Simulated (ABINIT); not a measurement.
# Barium (Im-3m): electron-phonon coupling, part 2 of 2

Aim: phonons of metallic Barium (Im-3m) and how strongly they couple to the electrons.

ABINIT 10.8.3; DFT PBEsol, scalar-relativistic, plane waves, PseudoDojo norm-conserving pseudopotentials.

So far, electron-phonon coupling constant: step 10 (electron-phonon sums) 0.321. Also logarithmic mean frequency weighted by the coupling (K): step 10 55.7. The relaxed cell has a = 4.891 Å (conventional setting).

The database entry behind the starting cell differs from later determinations by our own check (0.1 to 0.3 % short, probably kX units), so it need not match the best structure at ambient conditions.

**11. Coupling on the Fermi surface**

The same sum with Gaussians of 0.14 eV shows how far λ hangs on the way of summing.

Input file eph.abi:

```
# electron-phonon driver
optdriver 7
eph_task 1
getwfk_filepath "nscfo_WFK"
getddb_filepath "all_DDB"
getdvdb_filepath "all_DVDB"
ddb_ngqpt 4 4 4
eph_intmeth 1
eph_fsmear 0.005
eph_fsewin 0.15
symdynmat 0
dipdip 0
dipquad 0
quadquad 0
ph_ngqpt 12 12 12
ph_nqshift 1
ph_qshift 0.0 0.0 0.0
ph_intmeth 1
ph_smear 3.0 meV
ph_ndivsm 8
ph_nqpath 6
ph_qpath 
    0.0 0.0 0.0
    0.5 -0.5 0.5
    0.0 0.0 0.5
    0.0 0.0 0.0
    0.25 0.25 0.25
    0.5 -0.5 0.5
prtphdos 0

# basis, mesh and filling
ecut 21.5
ngkpt 16 16 16
nshiftk 1
shiftk 0.0 0.0 0.0
istwfk *1
occopt 7
tsmear 0.01
nband 11
nstep 100
diemac 1000000.0
prtebands 0
prtgsr 0

# cell and atoms
acell 3*1.0 Angstrom
rprim 
    -2.445459851 2.445459851 2.445459851
    2.445459851 -2.445459851 2.445459851
    2.445459851 2.445459851 -2.445459851
ntypat 1
znucl 56
natom 1
typat 1
xred 
    0.0 0.0 0.0
pp_dirpath "./pseudo"
pseudos "Ba.upf"
```

The run is started by

```bash
$ OMP_NUM_THREADS=1 mpirun -n 4 abinit eph.abi > eph.log
```

The job ended after 1.7 min (4 MPI ranks of AMD EPYC 9R14 (Zen 4), shared host).

Read from the output:

```yaml
electron_phonon_coupling_constant: 0.2823
logarithmic_mean_frequency_weighted_by_the_coupling: 54 K
```

Couplings of single modes at the solved wavevectors; frequencies and widths converted from Hartree. Mode couplings:

| q (fractions) | mode | frequency (cm⁻¹) | lambda | linewidth (GHz) |
| --- | --- | --- | --- | --- |
| 0.25 0 0 | 1 | 17.8 | 0.1177 | 0.52 |
| 0.25 0 0 | 2 | 36.7 | 0.0273 | 0.51 |
| 0.25 0 0 | 3 | 53.1 | 0.0622 | 2.44 |
| 0.5 0 0 | 1 | 24.3 | 0.7572 | 6.22 |
| 0.5 0 0 | 2 | 52.4 | 0.0895 | 3.41 |
| 0.5 0 0 | 3 | 78.7 | 0.0095 | 0.82 |
| 0.25 0.25 0 | 1 | 35.7 | 0.1727 | 3.05 |
| 0.25 0.25 0 | 2 | 55.4 | 0.0673 | 2.87 |
| 0.25 0.25 0 | 3 | 71.5 | 0.0561 | 3.98 |
| 0.25 0.25 0.25 | 1 | 59.2 | 0.1838 | 8.96 |
| 0.25 0.25 0.25 | 2 | 59.2 | 0.1838 | 8.96 |
| 0.25 0.25 0.25 | 3 | 59.2 | 0.1838 | 8.96 |
| -0.25 0.25 0.25 | 1 | 49 | 0.1034 | 3.44 |
| -0.25 0.25 0.25 | 2 | 51.8 | 0.0362 | 1.35 |
| -0.25 0.25 0.25 | 3 | 51.8 | 0.0362 | 1.35 |
| 0.5 0.5 0.25 | 1 | 46.8 | 0.0571 | 1.74 |
| 0.5 0.5 0.25 | 2 | 63.5 | 0.018 | 1.01 |
| 0.5 0.5 0.25 | 3 | 76.4 | 0.0134 | 1.08 |
| 0.5 0.5 0.5 | 1 | 75.4 | 0.0399 | 3.15 |
| 0.5 0.5 0.5 | 2 | 75.4 | 0.0399 | 3.15 |
| 0.5 0.5 0.5 | 3 | 75.4 | 0.0399 | 3.15 |

ω_log is not in the output file: it is worked out here from the mode couplings with the weights of the stars. The run also writes an interpolated α²F; it is smeared by 3 meV, which distorts soft spectra, and is not used here.

λ sums to 0.28 on the q mesh, where the acoustic modes at Γ count as zero, against 0.32 by tetrahedra; the strongest single coupling, 0.76, is that of mode 1 at q = (0.5 0 0).

**12. Coupling on the Fermi surface**

The same sum with Gaussians of 0.27 eV shows how far λ hangs on the way of summing.

Edit eph.abi of step 11 so:

```diff
@@ -8,3 +8,3 @@
 eph_intmeth 1
-eph_fsmear 0.005
+eph_fsmear 0.01
 eph_fsewin 0.15
```

Run time: 1.7 min. Hardware: 4 MPI ranks.

This step gave:

```yaml
electron_phonon_coupling_constant: 0.4354
logarithmic_mean_frequency_weighted_by_the_coupling: 51.2 K
```

Couplings of single modes at the solved wavevectors; frequencies and widths converted from Hartree. Mode couplings:

| q (fractions) | mode | frequency (cm⁻¹) | lambda | linewidth (GHz) |
| --- | --- | --- | --- | --- |
| 0.25 0 0 | 1 | 17.8 | 0.3547 | 1.57 |
| 0.25 0 0 | 2 | 36.7 | 0.0716 | 1.34 |
| 0.25 0 0 | 3 | 53.1 | 0.079 | 3.09 |
| 0.5 0 0 | 1 | 24.3 | 0.9237 | 7.58 |
| 0.5 0 0 | 2 | 52.4 | 0.0913 | 3.48 |
| 0.5 0 0 | 3 | 78.7 | 0.0326 | 2.81 |
| 0.25 0.25 0 | 1 | 35.7 | 0.2685 | 4.75 |
| 0.25 0.25 0 | 2 | 55.4 | 0.0911 | 3.88 |
| 0.25 0.25 0 | 3 | 71.5 | 0.0676 | 4.8 |
| 0.25 0.25 0.25 | 1 | 59.2 | 0.1593 | 7.76 |
| 0.25 0.25 0.25 | 2 | 59.2 | 0.1593 | 7.76 |
| 0.25 0.25 0.25 | 3 | 59.2 | 0.1593 | 7.76 |
| -0.25 0.25 0.25 | 1 | 49 | 0.1259 | 4.19 |
| -0.25 0.25 0.25 | 2 | 51.8 | 0.0468 | 1.74 |
| -0.25 0.25 0.25 | 3 | 51.8 | 0.0468 | 1.74 |
| 0.5 0.5 0.25 | 1 | 46.8 | 0.1695 | 5.15 |
| 0.5 0.5 0.25 | 2 | 63.5 | 0.0356 | 1.99 |
| 0.5 0.5 0.25 | 3 | 76.4 | 0.0372 | 3.01 |
| 0.5 0.5 0.5 | 1 | 75.4 | 0.0277 | 2.19 |
| 0.5 0.5 0.5 | 2 | 75.4 | 0.0277 | 2.19 |
| 0.5 0.5 0.5 | 3 | 75.4 | 0.0277 | 2.19 |

ω_log is not in the output file: it is worked out here from the mode couplings with the weights of the stars. The run also writes an interpolated α²F; it is smeared by 3 meV, which distorts soft spectra, and is not used here.

λ sums to 0.44 on the q mesh, where the acoustic modes at Γ count as zero, against 0.32 by tetrahedra; the strongest single coupling, 0.92, is that of mode 1 at q = (0.5 0 0).

**13. The ways of summing compared**

On a dense enough mesh, tetrahedra and narrow Gaussians give the same coupling.

λ by way of summing:

| Fermi-surface sums | lambda (q mesh) | ω_log (K) | CPU time (s) |
| --- | --- | --- | --- |
| tetrahedra | 0.3205 | 55.7 | 124.5 |
| Gaussian 0.005 Ha | 0.2823 | 54 | 400.7 |
| Gaussian 0.01 Ha | 0.4354 | 51.2 | 402.7 |

An estimate of Tc was made after this but is left out: it hangs exponentially on λ, which these sums or this cell don't settle.

On the q mesh λ spans 0.28 to 0.44, so the value hangs on the way of summing and is not settled.

**14. Outcome**

| Quantity | Value |
| --- | --- |
| space group after relaxation | Im-3m |
| volume per atom | 58.5 Å³ |
| q mesh | 4×4×4 |
| lowest mode on the q mesh (acoustic ones at the zone centre apart) | 17.9 cm⁻¹ |
| zero-point energy per atom | 9.61 meV |
| heat capacity at 300 K | 24.8 J/(mol atoms K) |
| vibrational entropy at 300 K | 61.5 J/(mol atoms K) |
| electron-phonon coupling constant | 0.321 |
| logarithmic mean frequency weighted by the coupling | 55.7 K |
| density of states at the Fermi level | 1.19 states/eV/cell |
| imaginary modes on the q mesh | none |

**Reading.** These meshes don't fix the electron-phonon coupling of Barium (Im-3m): λ on the q mesh runs from 0.28 to 0.44 with the way of summing, weak coupling throughout. Barium (Im-3m) is dynamically stable on the 4×4×4 mesh; its spectrum reaches 79 cm⁻¹. These are harmonic frequencies at zero temperature: anharmonic shifts and linewidths and thermal expansion are left out. Spin-orbit coupling is left out, which can matter for the heavy elements here. In a metal the frequencies hang on the k mesh and the smearing, most of all near Kohn anomalies. The relaxed cell is 7 % smaller in volume than the measured one, and all results belong to that cell.

[Host names and launcher messages were left out of these logs when they were recorded.]

[Logs are printed without paths, hosts, clocks, repeated set-up lines and the standing remarks that a program may print on its own settings, such as how far it seeks lower states.]

[Hosts, paths, dates, database ids (printed as entryN), source tags and the programs' standing remarks are cut or masked in the printed files.]
